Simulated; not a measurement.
**What K3CO (Pm-3m) distorts into**

Which phase does K3CO (Pm-3m) fall into along its unstable mode, and how much energy does it gain?

Main program and level: unnamed code; DFT PBEsol, scalar-relativistic, plane waves, PAW; PAW set soft_1.

## (1) Starting point

Symmetry: Pm-3m, No. 221, cubic system. Conventional cell: a = 5.118 Å, b = 5.118 Å, c = 5.118 Å, α = 90.00°, β = 90.00°, γ = 90.00°. Nearest to K lie 2 O at 2.56 Å and 8 K at 3.62 Å and 4 C at 3.62 Å. C has 12 K at 3.62 Å nearest. Nearest to O lie 6 K at 2.56 Å. Farther neighbours and most contacts between anions are not listed.

As a file:

```cif
data_structure
_symmetry_space_group_name_H-M 'P 1'
_symmetry_Int_Tables_number 1
_cell_length_a 7.2379
_cell_length_b 7.2379
_cell_length_c 7.2379
_cell_angle_alpha 90.000
_cell_angle_beta 60.000
_cell_angle_gamma 60.000
_cell_volume 268.11
loop_
_atom_site_label
_atom_site_type_symbol
_atom_site_fract_x
_atom_site_fract_y
_atom_site_fract_z
_atom_site_occupancy
K1 K 0.00000 0.25000 0.75000 1
K2 K 0.00000 0.75000 0.25000 1
K3 K 0.50000 0.75000 0.75000 1
K4 K 0.50000 0.25000 0.25000 1
K5 K 0.00000 0.25000 0.25000 1
K6 K 0.00000 0.75000 0.75000 1
C7 C 0.50000 0.25000 0.75000 1
C8 C 0.50000 0.75000 0.25000 1
O9 O 0.00000 0.00000 0.00000 1
O10 O 0.00000 0.50000 0.50000 1
```

## (2) Linear response at the zone centre

The cell comes from relaxations at this level that are not shown. The zone centre is the only wavevector solved here; it holds the modes that light can see, as far as symmetry allows. The response to a homogeneous field gives the Born charges and the dielectric tensor, and its change with displacement the Raman tensors.

Contents of input.yaml:

```yaml
crystal:
  lattice:
    - [5.1179378756, 5.1179378756, 0.0]
    - [5.1179378756, 0.0, 5.1179378756]
    - [5.1179378756, 0.0, -5.1179378756]
  atoms:
    - { symbol: K, position: [0.0, 0.25, 0.75] }
    - { symbol: K, position: [0.0, 0.75, 0.25] }
    - { symbol: K, position: [0.5, 0.75, 0.75] }
    - { symbol: K, position: [0.5, 0.25, 0.25] }
    - { symbol: K, position: [0.0, 0.25, 0.25] }
    - { symbol: K, position: [0.0, 0.75, 0.75] }
    - { symbol: C, position: [0.5, 0.25, 0.75], spin: 2.64 }
    - { symbol: C, position: [0.5, 0.75, 0.25], spin: -2.64 }
    - { symbol: O, position: [0.0, 0.0, 0.0] }
    - { symbol: O, position: [0.0, 0.5, 0.5] }
kpoints:
  mp_grid: { grid: [6, 6, 6] }
hamiltonian:
  xc: pbesol
  pseudopotentials: { kind: paw, paw: { folder: soft_1 }, xc_functional: pbe }
scf:
  occupations: { method: gaussian, width: 0.02 }
output:
  eigenvalues: true
  populations: true
magnetization:
  spin_polarized: true
phonons:
  method: dfpt
  dielectric: true
  rigid_motions: translations
  raman: true
```

Launch:

```console
> dft run input.yaml --threads 4 --pin off --max-ram 10240MiB --backend cpu --events-out ev --progress --plain --runs-dir out
```

Numbers of over 12 decimals in the logs are rounded to 6 here.

The log of the run:

```text
Engine: dft, aarch64-unknown-linux-gnu
Pseudopotentials: kind: paw
Pseudopotential: K, paw, valence charge 9, recommended cutoff 420 eV (normal), soft_1/K.paw
Pseudopotential: C, paw, valence charge 4, recommended cutoff 420 eV (normal), soft_1/C.paw
Pseudopotential: O, paw, valence charge 6, recommended cutoff 420 eV (normal), soft_1/O.paw
Functional definition: PBEsol
  exchange = pbesol_x
  correlation = pbesol_c
Crystal: 10 atoms, lattice volume = 268.111 Å³
Basis set: ecut = 420 eV, 5209 PW (Γ), exchange–correlation on 100×100×100 points (8 copies of the dense FFT grid, shifted against one another)
Bands: 50, of which v1, the nominal top of the filled ones, is band 37 counted from 1 (36 counted from 0)
Symmetry: 48 space group operations
Space group: Fm-3m (ITA 225), of the structure as read, at distance tolerance 6.4e-5 Å
Magnetic group: BNS 225.121 (UNI 1623), of the structure as read, at distance tolerance 6.4e-5 Å
k-points: 16 of 216
Non-local potential: K, projectors of the file, l = 0: 3, l = 1: 2, l = 2: 2
Non-local potential: C, projectors of the file, l = 0: 2, l = 1: 2, l = 2: 1
Non-local potential: O, projectors of the file, l = 0: 2, l = 1: 2, l = 2: 1
PAW form: soft (Blöchl's): semilocal exchange-correlation on the pseudo side does not see the compensation charge
PAW frozen core: K, regenerated for the run's functional, and the local potential with it (the file was generated under x = pbe(κ = 0.804, μ = 0.219515), c = pbe(β = 0.066725))
PAW frozen core: C, regenerated for the run's functional, and the local potential with it (the file was generated under x = pbe(κ = 0.804, μ = 0.219515), c = pbe(β = 0.066725))
PAW frozen core: O, regenerated for the run's functional, and the local potential with it (the file was generated under x = pbe(κ = 0.804, μ = 0.219515), c = pbe(β = 0.066725))
PAW one-centre angular grid: K, 110 points (default); XC on 64 Gauss nodes
PAW one-centre angular grid: C, 110 points (default); XC on 64 Gauss nodes
PAW one-centre angular grid: O, 110 points (default); XC on 64 Gauss nodes
Initial density: superposition of atomic densities (chi_scale 0.1, normalization cell, long waves kept (reshape's long-wave potential 0.01 eV rms))
Starting moments: Σ|m| = 5.28 μB on 2 of 10 sites
Starting magnetic order: antiferromagnet; a translation exchanges its spin sublattices: spin-degenerate at every k-point
Initial wavefunctions: pseudopotential atomic-orbital guess
Functional: x = pbesol(κ = 0.804, μ = 0.123457), c = pbesol(β = 0.046)
SCF 1 converged in 10 iterations: F = -10702.568059 eV  dr2 = 2.40e-8
  greatest PAW one-centre occupation: 0.987 electrons in one spin orbital (limit 2), on the K atom at site 1 (counted from 0), in its partial waves of l = 0
a single point of the input's cell can leave the moments in the input for a lower state (scf.lower_state_search): this run first made a single point of its cell. This run's own SCFs start from the density of the state that the single point found, with the moments in the input. The single point stayed on the moments in the input.
k-points: 112 of 216 (irreducible under 1 space group operation, time reversal used)
Initial density: read from a saved state, or passed on in memory by an earlier SCF of this step, an earlier step, the calling program or the single point that the run made first
Stability of the state it starts from, as read at its close in the collinear treatment: not read negative (Ritz values of 1 − χ₀K, real part plus size of imaginary part, from 0.87 to 0.93, by its mixing steps under the symmetry group of the SCF that read it); its run was given moments
Starting moments: Σ|m| = 5.28 μB on 2 of 10 sites; this step starts from the density that it was given
iter 1 solved again at ethr=3.16e-7 eV; its pass at ethr=3.10e-3 eV (dr2=2.34e-4 eV) is discarded
SCF iter   1: F=—  HF=-10702.568238 eV  |F-HF|=—  |Δ(HF+E_count)|=         —  Δρ=1.35e-6 (↑1.35e-6 ↓1.35e-6)  dr2=2.48e-8  dr2_m=5.85e-10  M=0.000 μB ∫|m|=5.698 μB  β_m=0.30  ethr=3.16e-7  ⟨swp⟩=4.3  Hψ=42602  notcnv=0
eigensolver tolerance schedule: the retry pair's looser diagonalisation over-reported the residual by 9448.75 of it (diagonalisation noise at 27.29 of the residual, at the tolerance the schedule requests for it); recorded, not acted on — ethr = c·dr2/N_el stays at c = 1.0e-1
preconditioner: auto → Resta (q_TF=auto, 2.201 Å⁻¹)  ε∞=2.8  [insulator: Δε(μ)=0.741 eV  Ē_g=13.327 eV  σ=0.020 eV  W_gap=1.00  n_scr=58 (ndim 8)  ℏωp=17.9 eV  f_vac=0.064  D(μ)=0.00/eV (n_scr^D=0)  ε∞_Penn≈2.8]
spin=Collinear: Resta preconditioning applied to the charge; magnetization (m = ρ↑ − ρ↓) channel mixes plain (no charge-response kernel on spin).
SCF iter   2: F=—  HF=-10702.568059 eV  |F-HF|=—  |Δ(HF+E_count)|=   1.79e-4  Δρ=8.15e-7 (↑8.15e-7 ↓8.15e-7)  dr2=5.55e-9  dr2_m=1.72e-10  M=0.000 μB ∫|m|=5.698 μB  β_m=0.35  ethr=3.35e-11  ⟨swp⟩=3.0  Hψ=10514  notcnv=0
SCF iter   3: F=—  HF=-10702.568059 eV  |F-HF|=—  |Δ(HF+E_count)|=   3.15e-9  Δρ=4.12e-7 (↑4.12e-7 ↓4.12e-7)  dr2=1.93e-9  dr2_m=2.24e-11  M=0.000 μB ∫|m|=5.698 μB  β_m=0.50  ethr=7.49e-12  ⟨swp⟩=2.0  Hψ=6669  notcnv=0
SCF iter   4: F=—  HF=-10702.568059 eV  |F-HF|=—  |Δ(HF+E_count)|=   4.07e-9  Δρ=1.53e-7 (↑1.53e-7 ↓1.53e-7)  dr2=2.82e-10  dr2_m=3.33e-12  M=0.000 μB ∫|m|=5.698 μB  β_m=0.75  ethr=2.60e-12  ⟨swp⟩=2.0  Hψ=6887  notcnv=0
SCF iter   5: F=-10702.568059 eV  HF=-10702.568059 eV  |F-HF|=1.46e-11  |Δ(HF+E_count)|=   1.06e-9  Δρ=4.46e-8 (↑4.46e-8 ↓4.46e-8)  dr2=1.88e-11  dr2_m=6.24e-13  M=0.000 μB ∫|m|=5.698 μB  ethr=1.00e-12  ⟨swp⟩=8.0  Hψ=23225  notcnv=0
SCF 2 converged in 5 iterations: F = -10702.568059 eV  dr2 = 1.88e-11
NSCF: frozen V_eff on 3 k-points
DFPT response loops at Γ: preconditioner auto → Resta (q_TF=auto, 2.201 Å⁻¹)  ε∞=9.0 (no band partly filled); β = 1.00, the filter's whole step (`scf.mixing.beta` (0.30) is not read by the response loops at its default; to damp them type it under 1.00, their step now; it binds the ground state too); Broyden in place of MSR1
── the response to a field inside a basis, on 6×6×6 k-points: an SCF that follows is theirs, and a resumed run solves both again ──
Bands: 38, of which v1, the nominal top of the filled ones, is band 37 counted from 1 (36 counted from 0)
k-points: 28 of 216 (irreducible under 16 space group operations)
Initial density: handed on by an earlier stage of this run
Initial wavefunctions: pseudopotential atomic-orbital guess (no wavefunctions were taken with the density)
Eigensolver: Dense (56 Hₖ)
[...]
ASR residual: 9.863e-5 → 0.000e0 eV/Å²; symmetrization residual: 8.829e-6 eV/Å²
  ASR residual per site (eV/Å²): 5.50e-5 5.50e-5 5.50e-5 5.50e-5 5.50e-5 5.50e-5 9.30e-5 9.86e-5 6.96e-5 6.96e-5
  Γ frequencies (cm⁻¹): -56.78 -56.78 -56.78 -43.50 -43.50 -43.50 -42.82 -42.82 -42.82 0.00 0.00 0.00 20.04 20.04 20.04 133.81 133.81 133.81 138.87 138.87 138.87 156.28 156.28 229.78 263.53 263.53 263.53 310.99 310.99 310.99
  ε∞ (high-frequency dielectric tensor):
        3.975611     0.000000    -0.000000
        0.000000     3.975611     0.000000
       -0.000000     0.000000     3.975611
  softest optical mode at Γ: -56.78 cm⁻¹; the repairs (sum rule, projections) moved no ω² at Γ by more than (2.87 cm⁻¹)²
  Born effective charges Z* (e; rows j = field, columns β = displacement):
    site 0:
         1.12651    0.00000   -0.00000
         0.00000    1.12651   -0.00000
        -0.00000   -0.00000    1.13474
    site 1:
         1.12651   -0.00000   -0.00000
        -0.00000    1.12651   -0.00000
         0.00000   -0.00000    1.13474
    site 2:
         1.12651   -0.00000    0.00000
        -0.00000    1.13474   -0.00000
         0.00000   -0.00000    1.12651
    site 3:
         1.12651   -0.00000   -0.00000
        -0.00000    1.13474   -0.00000
        -0.00000   -0.00000    1.12651
    site 4:
         1.13474   -0.00000   -0.00000
        -0.00000    1.12651    0.00000
        -0.00000    0.00000    1.12651
    site 5:
         1.13474   -0.00000   -0.00000
        -0.00000    1.12651   -0.00000
        -0.00000   -0.00000    1.12651
    site 6:
        -1.06168    0.00000    0.00000
         0.00000   -1.06168    0.00000
         0.00000    0.00000   -1.06168
    site 7:
        -1.06168   -0.00000   -0.00000
         0.00000   -1.06168    0.00000
        -0.00000   -0.00000   -1.06168
    site 8:
        -2.32609    0.00000   -0.00000
        -0.00000   -2.32609   -0.00000
         0.00000   -0.00000   -2.32609
    site 9:
        -2.32609    0.00000   -0.00000
        -0.00000   -2.32609   -0.00000
        -0.00000   -0.00000   -2.32609
  Z* charge neutrality: 9.756e-3 e pre-enforcement
  solved inside a basis spanned on kpoints, on 6×6×6 k-points: ε∞ is read to err by 2.7e-2, Z* by 1.2e-2 e (field_mesh: kpoints solves on kpoints); Z* is corrected for what the basis lacks
  Raman tensors (in the event stream and the table raman_tensors.tsv): an entry may err by 3.5e-2 Å², one of the second-order susceptibility by 7.0e-17 pm/V (basis, points and sum rule); their sum over the sites missed zero by 6.968e-19 Å² ahead of its enforcement
  optical modes at Γ without the LO–TO term, one row a degenerate level:
      ω (cm⁻¹)  modes    IR ((D/Å)²/amu)  static Raman (Å⁴/amu)  depolarisation
        -56.78      3             0.0000                 0.0000               —
        -43.50      3             0.0000                 0.0000               —
        -42.82      3            28.5402                 0.0000               —
         20.04      3             0.0000                 0.0000               —
        133.81      3             0.0000                 0.0000               —
        138.87      3             3.4056                 0.0000               —
        156.28      2             0.0000                 0.0000               —
        229.78      1             0.0000                 0.0000               —
        263.53      3            41.4029                 0.0000               —
        310.99      3             0.0000                 0.0000               —
  optical modes at Γ + LO–TO along q̂ = [1.0000, 0.0000, 0.0000]:
      ω (cm⁻¹)  modes    IR ((D/Å)²/amu)  static Raman (Å⁴/amu)  depolarisation
        -56.78      3             0.0000                 0.0000               —
        -43.50      2             0.0000                 0.0000               —
        -43.50      1             0.0000                 0.0000               —
        -42.82      2            19.0268                 0.0000               —
         20.04      3             0.0000                 0.0000               —
         97.09      1             2.7587                 0.0000               —
        133.81      2             0.0000                 0.0000               —
        133.81      1             0.0000                 0.0000               —
        138.87      2             2.2704                 0.0000               —
        148.86      1             1.5589                 0.0000               —
        156.28      2             0.0000                 0.0000               —
        229.78      1             0.0000                 0.0000               —
        263.53      2            27.6019                 0.0000               —
        310.99      3             0.0000                 0.0000               —
        322.86      1            20.1320                 0.0000               —
  optical modes at Γ + LO–TO along q̂ = [0.0000, 1.0000, 0.0000]:
      ω (cm⁻¹)  modes    IR ((D/Å)²/amu)  static Raman (Å⁴/amu)  depolarisation
        -56.78      3             0.0000                 0.0000               —
        -43.50      2             0.0000                 0.0000               —
        -43.50      1             0.0000                 0.0000               —
        -42.82      2            19.0268                 0.0000               —
         20.04      3             0.0000                 0.0000               —
         97.09      1             2.7587                 0.0000               —
        133.81      2             0.0000                 0.0000               —
        133.81      1             0.0000                 0.0000               —
        138.87      2             2.2704                 0.0000               —
        148.86      1             1.5589                 0.0000               —
        156.28      2             0.0000                 0.0000               —
        229.78      1             0.0000                 0.0000               —
        263.53      2            27.6019                 0.0000               —
        310.99      3             0.0000                 0.0000               —
        322.86      1            20.1320                 0.0000               —
  optical modes at Γ + LO–TO along q̂ = [0.0000, 0.0000, 1.0000]:
      ω (cm⁻¹)  modes    IR ((D/Å)²/amu)  static Raman (Å⁴/amu)  depolarisation
[...]
-42.82      2            19.0268                 0.0000               —
         20.04      3             0.0000                 0.0000               —
         97.09      1             2.7587                 0.0000               —
        133.81      2             0.0000                 0.0000               —
        133.81      1             0.0000                 0.0000               —
        138.87      2             2.2704                 0.0000               —
        148.86      1             1.5589                 0.0000               —
        156.28      2             0.0000                 0.0000               —
        229.78      1             0.0000                 0.0000               —
        263.53      2            27.6019                 0.0000               —
        310.99      3             0.0000                 0.0000               —
        322.86      1            20.1320                 0.0000               —
--- Löwdin populations: 10 sites ---
  site symbol       q [e]    m [muB]
     0      K      8.2316     0.0000
     1      K      8.2316     0.0000
     2      K      8.2316     0.0000
     3      K      8.2316     0.0000
     4      K      8.2316     0.0000
     5      K      8.2316     0.0000
     6      C      4.6569     2.7508
     7      C      4.6569    -2.7508
     8      O      7.3146    -0.0000
     9      O      7.3146    -0.0000
  spilling = 0.009018 (of n_electrons = 74.000000)
[key lines of the parts left out:]
SCF converged after 5 iterations
Magnetization: 0.0000 μB (37.0000 up, 37.0000 down)
Free energy (F): -10702.568059 eV
Fermi energy:    3.989918 eV
```

Elapsed: 31 min, on 4 threads of Arm Neoverse V1, shared host; peak memory 7.2 GiB.

In the SCF lines HF is the Harris–Foulkes energy and dr2 the Hartree energy of the density residual, in eV; the loop may stop once dr2 is under the threshold and the program's other checks hold. Hψ counts applications of the Hamiltonian.

This step gave:

| Item | Value |
| --- | --- |
| absolute magnetization | 5.699 μB |
| gap on the k-mesh | 0.7408 eV |
| volume per atom | 26.81 Å³ |
| gap by spin | 0.7408, 0.7408 eV |
| sum-rule residual before enforcement | 9.86e-5 eV/Å² |
| miss of the charge sum rule | 0.009756 e |
| estimated error of the dielectric tensor | 0.02718 |
| estimated error of the Born charges | 0.01171 e |
| highest optical mode at the zone centre (no LO-TO term) | 311.0 cm⁻¹ |
| lowest optical zone-centre mode | -56.78 cm⁻¹ |
| mean high-frequency dielectric constant | 3.976 |
| largest Born charge (third of the trace) | -2.326 e |
| top of the zone-centre spectrum with the field | 322.9 cm⁻¹ |

Without the LO-TO term. Patterns of degenerate modes are one choice out of their space. Modes at Γ, with each element's share of the kinetic energy (negative means imaginary):

```
mode  frequency (cm⁻¹)  K %  C %  O %
   1             -56.8  100    0    0
   2             -56.8  100    0    0
   3             -56.8  100    0    0
   4             -43.5   39   61    0
   5             -43.5   39   61    0
   6             -43.5   39   61    0
   7             -42.8   24   74    2
   8             -42.8   24   74    2
   9             -42.8   24   74    2
  10               0.0   81    8   11
  11               0.0   81    8   11
  12               0.0   81    8   11
  13              20.0  100    0    0
  14              20.0  100    0    0
  15              20.0  100    0    0
  16             133.8   61   39    0
  17             133.8   61   39    0
  18             133.8   61   39    0
  19             138.9   60   18   22
  20             138.9   60   18   22
  21             138.9   60   18   22
  22             156.3  100    0    0
  23             156.3  100    0    0
  24             229.8  100    0    0
  25             263.5   36    0   64
  26             263.5   36    0   64
  27             263.5   36    0   64
  28             311.0    0    0  100
  29             311.0    0    0  100
  30             311.0    0    0  100
```

Displacements in mode 2 (-56.8 cm⁻¹), the largest set to 1:
```
K1   1.00 -0.13  0.00
K2  -1.00  0.13  0.00
K3   0.04  0.00  0.13
K4  -0.04  0.00 -0.13
K5   0.00 -0.04 -1.00
K6   0.00  0.04  1.00
C7   0.00  0.00  0.00
C8   0.00  0.00  0.00
O9   0.00  0.00  0.00
O10  0.00  0.00  0.00
```

Displacements in mode 27 (263.5 cm⁻¹), the largest set to 1:
```
K1   0.00  0.00 -0.47
K2   0.00  0.00 -0.47
K3   0.00  0.01  0.04
K4   0.00  0.01  0.04
K5   0.00  0.00  0.04
K6   0.00  0.00  0.04
C7   0.00  0.00 -0.04
C8   0.00  0.00 -0.04
O9   0.00 -0.03  1.00
O10  0.00 -0.03  1.00
```

Before it was imposed, the acoustic sum rule was missed by 9.9e-5 eV/Å² and the charge sum rule by 0.0098 e. Small misses are needed for a sound result but don't prove that mesh and cutoff are converged. The lowest optical mode is imaginary, 56.8i cm⁻¹, so the energy falls along it.

[end of part 1 of 3]

[Logs are printed without paths, hosts, clocks, repeated set-up lines and the standing remarks that a program may print on its own settings, such as how far it seeks lower states.]

[Hosts, paths, dates, database ids (printed as entryN), source tags and the programs' standing remarks are cut or masked in the printed files.]
